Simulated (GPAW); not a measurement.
# Na K ELNES/XANES of NaYS2 (R-3m) from DFT, part 2 of 2

Aim: the near-edge shape at the Na K edge of NaYS2 (R-3m), and what the core hole does to it.

GPAW 26.7.0; X-ray absorption from dipole matrix elements to empty bands, plane-wave PAW LDA.

So far. Step 2 (The field without a hole): The mesh shows a gap of 2.16 eV, so the hole is first treated in a charged cell, without the excited electron. Step 3 (Spectrum without a core hole, Na atom 4): Main maxima below 24 eV (height): 4.8 eV (1.06), 8.6 eV (1.47), 12.0 eV (1.33), 17.0 eV (1.13) and 19.9 eV (1.11). A K edge sees empty p states on the absorber.

### Step 5. Spectrum with FCH, Na atom 4

The holes are 6.9 Å apart. In GPAW the data set carries the hole's charge, so charge=0 means a charged cell and charge=-1 a neutral one. The excited electron is left out and a uniform background balances the charge. After the field has converged, empty bands are computed with the density fixed and the dipole matrix elements are summed.

xas.py reads:

```python
import numpy as np
from ase import Atoms
from ase.parallel import parprint, paropen
from gpaw import GPAW, PW, FermiDirac, Mixer, MixerDif, setup_paths
from gpaw.test import gen
setup_paths.insert(0, '.')
gen('Na', name='fch1s', xcname='LDA', corehole=(1, 0, 1), write_xml=True)
from gpaw.mpi import world
world.barrier()

atoms = Atoms('Y3S6Na3',
    cell=[[0, 6.85961402, 0],
     [5.9406, 3.42980701, 0],
     [-1.9802, -1.143269, -6.62233333]],
    scaled_positions=[[0, 0.5, 0.5],
     [0.33333333, 0.83333333, 0.5],
     [0.66666667, 0.16666667, 0.5],
     [0, 0.2426, 0.7278],
     [0.33333333, 0.57593333, 0.7278],
     [0.66666667, 0.90926667, 0.7278],
     [0, 0.7574, 0.2722],
     [0.33333333, 0.09073333, 0.2722],
     [0.66666667, 0.42406667, 0.2722],
     [0, 0, 0],
     [0.33333333, 0.33333333, 0],
     [0.66666667, 0.66666667, 0]],
    pbc=True)
atoms.calc = calc = GPAW(legacy_gpaw=True, mode=PW(500), xc='LDA', setups={9: 'fch1s'},
    kpts={'size': (3, 3, 3), 'gamma': True}, occupations=FermiDirac(0.02),
    charge=0, mixer=Mixer(0.1, 5, 50), maxiter=150,
    convergence={'density': 0.0001}, txt='scf.txt')
energy = atoms.get_potential_energy() + calc.get_reference_energy()
ef = calc.get_fermi_level()
out = dict(energy=energy, fermi=ef, forces=atoms.get_forces().tolist())
parprint(f'all-electron energy {energy:.4f} eV, Fermi level {ef:.4f} eV')
ev = np.array([[calc.get_eigenvalues(k, s) for k in range(len(calc.get_ibz_k_points()))] for s in range(calc.get_number_of_spins())])
out['homo'], out['lumo'], out['counts'] = ev[ev < ef].max(), ev[ev > ef].min(), sorted(set((ev < ef).sum((0, 2)).tolist()))
out['filled'] = (ev[:, 0] < ef).sum(1).tolist()

from ase.units import Ha
from gpaw.xas import dipole_matrix_elements
nb = int(calc.get_number_of_electrons() / 2) + 178
top, nb = nb, nb + 8 + nb // 12
nscf = calc.fixed_density(kpts={'size': (4, 4, 4), 'gamma': True}, nbands=nb,
    convergence={'bands': top, 'eigenstates': 1e-5}, maxiter=60, txt='nscf.txt')
cell = atoms.cell.array
ops = [cell.T @ U.T @ np.linalg.inv(cell.T) for U in nscf.wfs.kd.symmetry.op_scc]
filled = [45]  # bands filled in the ground state, by spin
E = np.arange(-6, 34, 0.1)
fwhm = np.interp(E, [4, 25], [0.9, 3.5])
Y, X, zero, highest = 0, 0, 1e9, 1e9
for spin in range(nscf.get_number_of_spins()):
    wfs = nscf.wfs
    A = dipole_matrix_elements(wfs.setups[9])
    eps = np.zeros((wfs.kd.nibzkpts, nb))
    d = np.zeros((3, A.shape[1], wfs.kd.nibzkpts, nb), complex)
    for kpt in wfs.kpt_u:
        if kpt.s == spin and 9 in kpt.P_ani:
            eps[kpt.k] = kpt.eps_n * Ha
            d[:, :, kpt.k] = (kpt.weight * wfs.nspins / 2) ** 0.5 * np.inner(A, kpt.P_ani[9])
    world.sum(eps)
    world.sum(d)
    T = np.einsum('amkn,bmkn->abkn', d, d.conj()).real
    T = sum(np.einsum('ai,ijkn,bj->abkn', R, T, R) for R in ops) / len(ops)
    empty = np.ones_like(eps, bool) & (np.arange(nb) >= filled[spin])
    zero, highest = min(zero, eps[empty].min()), min(highest, eps[:, top - 1].min())
    lines = [(eps, T, empty)] if spin == 0 else lines + [(eps, T, empty)]
for eps, T, empty in lines:
    f = np.einsum('aakn->akn', T).reshape(3, -1)
    x = eps.ravel() - zero
    w = np.interp(x, E, fwhm) / 2.35482
    g = np.exp(-0.5 * ((E[:, None] - x) / w) ** 2) / (w * (2 * np.pi) ** 0.5)
    Y = Y + (f * empty.ravel()) @ g.T
    X = X + (f * ~empty.ravel()) @ g.T
out.update(E=E.round(2).tolist(), xas=Y.tolist(), xes=X.tolist(), zero=zero, valid=highest - zero, nk=len(eps), nb=nb)
for i in range(0, len(E), 10):
    parprint(f'{E[i]:7.2f}', *(f'{v:10.3e}' for v in Y[:, i]))
import json
with paropen('out.json', 'w') as f:
    json.dump(out, f)
```

The run is started by

```console
> OMP_NUM_THREADS=1 mpirun -n 4 gpaw python xas.py
```

Numbers of over 12 decimals in the logs are rounded to 6 here.

Log:

```text
Input parameters:
  convergence: {density: 0.0001}
  kpts: {gamma: True,
         size: (3, 3, 3)}
  maxiter: 150
  mixer: {backend: pulay,
          beta: 0.1,
          method: separate,
          nmaxold: 5,
          weight: 50}
  mode: {ecut: 500.0,
         name: pw}
  occupations: {fixmagmom: False,
                name: fermi-dirac,
                width: 0.02}
  setups: {9: fch1s}

Initialize ...

[... PAW data sets ...]

Reference energy: -353023.580083  # eV

Spin-paired calculation

[... convergence settings ...]
Symmetries present (total): 2
  [... symmetry matrices ...]

27 k-points: 3 x 3 x 3 Monkhorst-Pack grid
14 k-points in the irreducible part of the Brillouin zone
       k-points in crystal coordinates                weights
   0:     0.00000000    0.00000000    0.00000000          1/27
   1:     0.00000000    0.00000000    0.33333333          2/27
   2:     0.00000000    0.33333333   -0.33333333          2/27
   3:     0.00000000    0.33333333    0.00000000          2/27
   4:     0.00000000    0.33333333    0.33333333          2/27
   5:     0.33333333   -0.33333333   -0.33333333          2/27
   6:     0.33333333   -0.33333333    0.00000000          2/27
   7:     0.33333333   -0.33333333    0.33333333          2/27
   8:     0.33333333    0.00000000   -0.33333333          2/27
   9:     0.33333333    0.00000000    0.00000000          2/27
          ...
  13:     0.33333333    0.33333333    0.33333333          2/27

Wave functions: Plane wave expansion
  Cutoff energy: 500.000 eV
  Number of coefficients (min, max): 6841, 6891
  Pulay-stress correction: 0.000000 eV/Ang^3 (de/decut=0.000000)
  Using FFTW library
  Wavefunction extrapolation:
    Improved wavefunction reuse through dual PAW basis

Occupation numbers: Fermi-Dirac:
  width: 0.0200  # eV

Eigensolver
   Davidson(niter=2)

Densities:
  Coarse grid: 36*36*40 grid
  Fine grid: 72*72*80 grid
  Total Charge: 1.000000

Density mixing:
  Method: separate
  Backend: pulay
  Linear mixing parameter: 0.1
  old densities: 5
  Width of damping distribution: 1.1
  Damping of long wavelength oscillations: 50

[... Hamiltonian set-up ...]
Number of atoms: 12
Number of atomic orbitals: 84
Number of bands in calculation: 58
Number of valence electrons: 90
Bands to converge: occupied

... initialized

Initializing position-dependent things.

Density initialized from atomic densities
Creating initial wave functions:
  58 bands from LCAO basis set

                      Na

              Na
                S
       Na
         SY        SY
                      S

             YS

       S

Atomic positions and initial magnetic moments

Positions:
   0 Y      1.980200    1.143269   -3.311167    ( 0.0000,  0.0000,  0.0000)
   1 Y      3.960400    4.573076   -3.311167    ( 0.0000,  0.0000,  0.0000)
   2 Y      0.000000    4.573076   -3.311167    ( 0.0000,  0.0000,  0.0000)
   3 S      0.000000    0.000000   -4.819734    ( 0.0000,  0.0000,  0.0000)
   4 S      1.980200    3.429807   -4.819734    ( 0.0000,  0.0000,  0.0000)
   5 S      3.960400    6.859614   -4.819734    ( 0.0000,  0.0000,  0.0000)
   6 S      3.960400    2.286538   -1.802599    ( 0.0000,  0.0000,  0.0000)
   7 S     -0.000000    2.286538   -1.802599    ( 0.0000,  0.0000,  0.0000)
   8 S      1.980200    5.716345   -1.802599    ( 0.0000,  0.0000,  0.0000)
   9 Na     0.000000    0.000000    0.000000    ( 0.0000,  0.0000,  0.0000)
  10 Na     1.980200    3.429807    0.000000    ( 0.0000,  0.0000,  0.0000)
  11 Na     3.960400    6.859614    0.000000    ( 0.0000,  0.0000,  0.0000)

Unit cell:
           periodic     x           y           z      points  spacing
  1. axis:    yes    0.000000    6.859614    0.000000    36     0.1650
  2. axis:    yes    5.940600    3.429807    0.000000    36     0.1581
  3. axis:    yes   -1.980200   -1.143269   -6.622333    40     0.1656

  Lengths:   6.859614   6.859614   7.005966
  Angles:  109.048605  99.391818  60.000000

Effective grid spacing dv^(1/3) = 0.1733

iter:   1   -87.535820
iter:   2   -86.029432   -1.34  -1.10
iter:   3   -84.453172   -0.76  -1.19
iter:   4   -84.418701   -2.26  -1.46
iter:   5   -84.407278   -1.91  -1.52
iter:   6   -84.496433   -1.75  -1.93
iter:   7   -84.372088   -2.39  -1.93
iter:   8   -84.370787   -4.00  -2.63
iter:   9   -84.372170c  -3.80  -2.88
iter:  10   -84.369837c  -3.79  -2.78
iter:  11   -84.369796c  -5.42  -3.51
iter:  12   -84.369794c  -6.38  -3.66
iter:  13   -84.369789c  -6.38  -3.74
iter:  14   -84.369797c  -6.06  -3.85
iter:  15   -84.369790c  -6.00  -3.90
iter:  16   -84.369786c  -7.10  -4.11c
iter:  17   -84.369786c  -7.31  -4.43c
iter:  18   -84.369786c  -7.28  -4.73c
iter:  19   -84.369785c  -7.81c -4.68c

Converged after 19 iterations.

Dipole moment: (0.000000, 0.000000, -0.000000) |e|*Ang

Energy contributions relative to reference atoms: (reference = -353023.580083)

Kinetic:        +21.178589
Potential:      -44.686254
External:        +0.000000
XC:             -60.432262
Entropy (-ST):   -0.000000
Local:           -0.429858
SIC:             +0.000000
--------------------------
Free energy:    -84.369785
Extrapolated:   -84.369785

Showing only first 2 kpts
 Kpt  Band  Eigenvalues  Occupancy
  0    43      3.63874    2.00000
  0    44      3.64032    2.00000
  0    45      6.50141    0.00000
  0    46      7.08448    0.00000

  1    43      3.55719    2.00000
  1    44      3.55880    2.00000
  1    45      7.11165    0.00000
[...]
Fermi level: 4.48277

Gap: 2.325 eV
Transition (v -> c):
  (s=0, k=0, n=44, [0.00, 0.00, 0.00]) -> (s=0, k=5, n=45, [0.33, -0.33, -0.33])
Direct/indirect transitions are different
Direct gap: 2.571 eV
Transition at: (s=0, k=9, n=44, [0.33, 0.00, 0.00])

Forces in eV/Ang:
  0 Y     0.00000    0.00000    0.00000
  1 Y     0.01311   -0.02270   -0.00000
  2 Y    -0.01311    0.02270    0.00000
  3 S    -0.42718   -0.24664   -0.22974
  4 S     0.42332   -0.24361   -0.22419
  5 S     0.00069    0.48841   -0.22418
  6 S     0.42718    0.24664    0.22974
  7 S    -0.00069   -0.48841    0.22418
  8 S    -0.42332    0.24361    0.22419
  9 Na    0.00000    0.00000    0.00000
 10 Na    0.00088   -0.00153   -0.00000
 11 Na   -0.00088    0.00153    0.00000
Scalar-relativistic atomic LDA calculation for Na (Sodium, Z=11)
Core hole in 1s state (1s occupation: 1.0)
450 radial gridpoints.
|------------------------------------------------|
|------------------------------------------------|
[... the atom generator's iteration count ...]

Energy contributions:
-------------------------
Kinetic:     +121.598735
XC:           -10.904363
Potential:   -232.518379
-------------------------
Total:       -121.824006

state      eigenvalue         ekin         rmax
-----------------------------------------------
1s^1.0 :   -41.898740    58.420191        0.092
2s^2.0 :    -3.051968     8.014323        0.573
2p^6.0 :    -2.078988     7.713186        0.480
3s^1.0 :    -0.412699     0.870779        2.410
3p^0.0 :    -0.267113     0.628259        2.891
-----------------------------------------------
(units: Bohr and Hartree)

Generating PAW setup
Kinetic energy of the core from tauc = 74.568592
Cutoffs:
rc(s)=2.270
rc(p)=2.300
rc(d)=2.340
rc(vbar)=2.330
rc(comp)=2.230
rc(nct)=2.340

Kinetic energy of the core states: 74.448837
Charge: 1.0
Core electrons: 3.0
Valence electrons: 7.0
Pseudo-core charge: 0.075315
Shape function alpha=2.011
Pseudo-electron charge 1.446913
state    eigenvalue         norm
--------------------------------
3s(1) :    -0.412699     1.033249
*s    :     0.587301
2p(6) :    -2.078988     0.056391
3p(0) :    -0.267113     0.997619
*d    :     0.000000
--------------------------------

Diagonalizing with gridspacing h=0.050

state   all-electron     PAW
-------------------------------
3s:      -0.412699    -0.412767
2p:      -2.078988    -2.079210
*d:                   -0.106617
*f:                   -0.023408
-------------------------------
all-electron energy -353107.9499 eV, Fermi level 4.4828 eV
[...]
31.00  5.905e-06  5.917e-06  5.745e-06
  32.00  5.690e-06  5.716e-06  5.633e-06
  33.00  5.559e-06  5.582e-06  5.537e-06
```

Wall time 7.2 min (4 MPI ranks of Arm Neoverse V2, shared host); peak memory 0.76 GiB.

The Na K spectrum, Na atom 4, full core hole (charged cell) (energy from the lowest empty level; intensity scaled to a mean of 1 over the first 20 eV; polarised curves are means over the symmetry-equivalent atoms):

```tsv
E (eV)	isotropic	ε ⊥ c	ε ∥ c
-2.0	0.00	0.00	0.00
-1.0	0.00	0.00	0.00
0.0	0.00	0.00	0.00
1.0	0.07	0.09	0.04
2.0	0.45	0.57	0.20
3.0	1.94	1.71	2.41
4.0	2.29	2.48	1.91
5.0	1.51	1.53	1.47
6.0	1.46	1.34	1.69
7.0	1.37	1.29	1.51
8.0	1.21	1.11	1.43
9.0	0.94	0.99	0.84
10.0	0.90	1.03	0.64
11.0	0.96	1.02	0.85
12.0	0.92	0.94	0.89
13.0	0.81	0.81	0.82
14.0	0.77	0.81	0.69
15.0	0.79	0.83	0.72
16.0	0.84	0.78	0.96
17.0	0.82	0.69	1.08
18.0	0.76	0.65	0.99
19.0	0.75	0.71	0.83
20.0	0.73	0.76	0.66
21.0	0.65	0.71	0.52
22.0	0.57	0.62	0.46
23.0	0.55	0.58	0.50
24.0	0.58	0.58	0.57
25.0	0.58	0.58	0.58
26.0	0.55	0.57	0.52
27.0	0.52	0.56	0.44
28.0	0.51	0.56	0.41
29.0	0.52	0.56	0.44
30.0	0.53	0.55	0.49
31.0	0.52	0.53	0.51
32.0	0.51	0.51	0.50
```

Main maxima below 24 eV (height): 3.6 eV (2.59), 11.3 eV (0.97) and 16.3 eV (0.84). 

The hole costs E(hole) − E(ground) = 1070.48 eV, and the lowest empty level of the hole cell on the spectrum's mesh lies at 5.76 eV, which puts the zero at 1076.23 eV. One term is added: -11.92 eV, since the hole is spin-paired here and a spin-polarised one costs that much less in the free atom (computed apart). The photon energy is then 1064.31 eV. The tabulated edge of the element is 1070.8 eV. The functional and the charged cell's background leave an error in such absolute values: in the free atom LDA prices this hole 5.9 eV below PBE (computed apart), and PBE is itself good to a few eV.

### Step 6. Spectrum with HCH, Na atom 4

The holes are 6.9 Å apart. The data set carries half a charge, which charge=0 leaves uncompensated but for the background. Half a hole is Slater's transition state, a compromise that weakens the attraction. After the field has converged, empty bands are computed with the density fixed and the dipole matrix elements are summed.

Changed against the first core-hole run: core hole from full to half.

xas.py, as its differences from that of step 5:

```diff
@@ -6,3 +6,3 @@
 setup_paths.insert(0, '.')
-gen('Na', name='fch1s', xcname='LDA', corehole=(1, 0, 1), write_xml=True)
+gen('Na', name='hch1s', xcname='LDA', corehole=(1, 0, 0.5), write_xml=True)
 from gpaw.mpi import world
@@ -27,3 +27,3 @@
     pbc=True)
-atoms.calc = calc = GPAW(legacy_gpaw=True, mode=PW(500), xc='LDA', setups={9: 'fch1s'},
+atoms.calc = calc = GPAW(legacy_gpaw=True, mode=PW(500), xc='LDA', setups={9: 'hch1s'},
     kpts={'size': (3, 3, 3), 'gamma': True}, occupations=FermiDirac(0.02),
```

Log:

```text
Input parameters:
  convergence: {density: 0.0001}
  kpts: {gamma: True,
         size: (3, 3, 3)}
  maxiter: 150
  mixer: {backend: pulay,
          beta: 0.1,
          method: separate,
          nmaxold: 5,
          weight: 50}
  mode: {ecut: 500.0,
         name: pw}
  occupations: {fixmagmom: False,
                name: fermi-dirac,
                width: 0.02}
  setups: {9: hch1s}

Initialize ...

[...]
*d    :     0.000000
--------------------------------

Diagonalizing with gridspacing h=0.050

state   all-electron     PAW
-------------------------------
3s:      -0.241617    -0.241654
2p:      -1.532724    -1.532972
*d:                   -0.027516
*f:                    0.022670
-------------------------------
all-electron energy -353656.3610 eV, Fermi level 4.4967 eV
[...]
32.00  6.919e-06  6.929e-06  6.390e-06
  33.00  6.782e-06  6.796e-06  6.186e-06
[key lines of the parts left out:]
Converged after 14 iterations.
Dipole moment: (-0.000000, 0.000000, -0.000000) |e|*Ang
Free energy:    -76.892256
Fermi level: 4.49675
```

Run time: 7.2 min. Hardware: 4 MPI ranks; peak memory 0.75 GiB; 29 min of CPU time.

```tsv
E (eV)	first run	this run
-2.0	0.00	0.00
-1.0	0.00	0.00
0.0	0.00	0.00
1.0	0.07	0.04
2.0	0.45	0.20
3.0	1.94	0.78
4.0	2.29	1.60
5.0	1.51	1.37
6.0	1.46	1.44
7.0	1.37	1.47
8.0	1.21	1.45
9.0	0.94	1.22
10.0	0.90	1.05
11.0	0.96	1.10
12.0	0.92	1.15
13.0	0.81	0.99
14.0	0.77	0.92
15.0	0.79	0.92
16.0	0.84	0.97
17.0	0.82	0.98
18.0	0.76	0.93
19.0	0.75	0.92
20.0	0.73	0.91
21.0	0.65	0.83
22.0	0.57	0.72
23.0	0.55	0.67
24.0	0.58	0.70
25.0	0.58	0.72
26.0	0.55	0.69
27.0	0.52	0.64
28.0	0.51	0.60
29.0	0.52	0.60
30.0	0.53	0.62
31.0	0.52	0.62
32.0	0.51	0.61
```

Against the first run the r.m.s. difference is 31 %. The highest intensity below 16 eV goes from 3.6 eV (2.59) to 4.1 eV (1.60).

### Step 7. Spectrum with FCH, Na atom 4

Another set-up is tried: mixing parameter to 0.9 and limit of SCF steps to 100.

xas.py, as its differences from that of step 6:

```diff
@@ -6,3 +6,3 @@
 setup_paths.insert(0, '.')
-gen('Na', name='hch1s', xcname='LDA', corehole=(1, 0, 0.5), write_xml=True)
+gen('Na', name='fch1s', xcname='LDA', corehole=(1, 0, 1), write_xml=True)
 from gpaw.mpi import world
@@ -27,5 +27,5 @@
     pbc=True)
-atoms.calc = calc = GPAW(legacy_gpaw=True, mode=PW(500), xc='LDA', setups={9: 'hch1s'},
+atoms.calc = calc = GPAW(legacy_gpaw=True, mode=PW(500), xc='LDA', setups={9: 'fch1s'},
     kpts={'size': (3, 3, 3), 'gamma': True}, occupations=FermiDirac(0.02),
-    charge=0, mixer=Mixer(0.1, 5, 50), maxiter=150,
+    charge=0, mixer=Mixer(0.9, 5, 50), maxiter=100,
     convergence={'density': 0.0001}, txt='scf.txt')
@@ -43,3 +43,3 @@
 top, nb = nb, nb + 8 + nb // 12
-nscf = calc.fixed_density(kpts={'size': (4, 4, 4), 'gamma': True}, nbands=nb,
+nscf = calc.fixed_density(kpts={'size': (3, 3, 2), 'gamma': True}, nbands=nb,
     convergence={'bands': top, 'eigenstates': 1e-5}, maxiter=60, txt='nscf.txt')
```

Log:

```text
Input parameters:
  convergence: {density: 0.0001}
  kpts: {gamma: True,
         size: (3, 3, 3)}
  maxiter: 100
  mixer: {backend: pulay,
          beta: 0.9,
          method: separate,
          nmaxold: 5,
          weight: 50}
  mode: {ecut: 500.0,
         name: pw}
  occupations: {fixmagmom: False,
                name: fermi-dirac,
                width: 0.02}
  setups: {9: fch1s}

Initialize ...

[...]
*d    :     0.000000
--------------------------------

Diagonalizing with gridspacing h=0.050

state   all-electron     PAW
-------------------------------
3s:      -0.412699    -0.412767
2p:      -2.078988    -2.079210
*d:                   -0.106617
*f:                   -0.023408
-------------------------------
all-electron energy -353107.9499 eV, Fermi level 4.6501 eV
[...]
32.00  5.765e-06  5.764e-06  5.602e-06
  33.00  5.776e-06  5.641e-06  5.501e-06
[key lines of the parts left out:]
Converged after 12 iterations.
Dipole moment: (0.000000, 0.000000, -0.000000) |e|*Ang
Free energy:    -84.369785
Fermi level: 4.65005
```

Wall time 2.6 min (4 MPI ranks); peak memory 0.44 GiB.

The risk here was that the mixing parameter is far too large, yet the run reaches the same energy as before to within 5 meV: the setting changed the path, not the result.

This run also has another mesh (3×3×2 against 4×4×4), so the 11 % r.m.s. difference can't be laid on the changed setting alone. The highest intensity below 16 eV goes from 3.6 eV (2.59) to 3.3 eV (2.52).

### Step 8. What the core hole does

Both curves are counted from their own zero, so only the shift of weight within the empty states shows.

```tsv
E (eV)	no hole	FCH
-2.0	0.00	0.00
-1.0	0.00	0.00
0.0	0.00	0.00
1.0	0.03	0.07
2.0	0.12	0.45
3.0	0.44	1.94
4.0	1.00	2.29
5.0	1.06	1.51
6.0	1.14	1.46
7.0	1.35	1.37
8.0	1.44	1.21
9.0	1.44	0.94
10.0	1.16	0.90
11.0	1.18	0.96
12.0	1.33	0.92
13.0	1.19	0.81
14.0	1.07	0.77
15.0	1.04	0.79
16.0	1.08	0.84
17.0	1.13	0.82
18.0	1.09	0.76
19.0	1.09	0.75
20.0	1.11	0.73
21.0	1.04	0.65
22.0	0.89	0.57
23.0	0.80	0.55
24.0	0.81	0.58
25.0	0.86	0.58
26.0	0.86	0.55
27.0	0.79	0.52
28.0	0.72	0.51
29.0	0.69	0.52
30.0	0.71	0.53
31.0	0.72	0.52
32.0	0.71	0.51
```

With each curve scaled to its own mean, the area from −2 to 6 eV with the hole is 7.0 against 3.2, and the centre of weight from −1 to 20 eV moves by -2.0 eV: the hole pulls the absorber's empty states down.

### Step 9. Summary of results

* absorber and edge: Na K, atom 4 of the ground-state input (counted from 1)
* surroundings: 6 S at 2.91 Å (octahedral, site symmetry -3m)
* highest intensity below 16 eV: 3.6 eV above the zero, height 2.59
* photon energy of the zero, with the added terms: 1064.3 eV (raw 1076.2 eV; LDA puts this hole about 6 eV below PBE, itself good to a few eV)

The Na K edge of atom 4, with 6 S at 2.91 Å (octahedral, site symmetry -3m), has its highest intensity of the first 16 eV at 3.6 eV above the zero, near 1068 eV in photon energy (LDA puts this hole about 6 eV below PBE, itself good to a few eV), 2.6 times the mean level of the first 20 eV (Gaussian full width 0.9 eV up to 4 eV, rising linearly to 3.5 eV at 25 eV). With each curve scaled to its own mean, the area from −2 to 6 eV with the hole is 7.0 against 3.2, and the centre of weight from −1 to 20 eV moves by -2.0 eV: the hole pulls the absorber's empty states down. Changing the core hole from full to half alters the shape by 31 % r.m.s., so the choice matters here. At the Na K edge of atom 4 polarisation matters most near 3.0 eV, where the curves differ by 0.7 on this scale. The mesh is coarse (0.28 Å⁻¹ between points), so small maxima may be mesh ripples. The structure is a published determination, not relaxed.

[Banner, clock and machine lines of the logs are left out without a mark of their own.]

[Logs are printed without paths, hosts, clocks, repeated set-up lines and the standing remarks that a program may print on its own settings, such as how far it seeks lower states.]

[Hosts, paths, dates, database ids (printed as entryN), source tags and the programs' standing remarks are cut or masked in the printed files.]

[Lists of maxima count a maximum above −3 eV only where it reaches 4 % of the highest in the window and stands out from its surroundings by 2 % of it (1.5 % where it reaches 55 %); shoulders and weaker maxima are passed over, and of the rest the first, up to two pre-edge ones and the few strongest are named.]
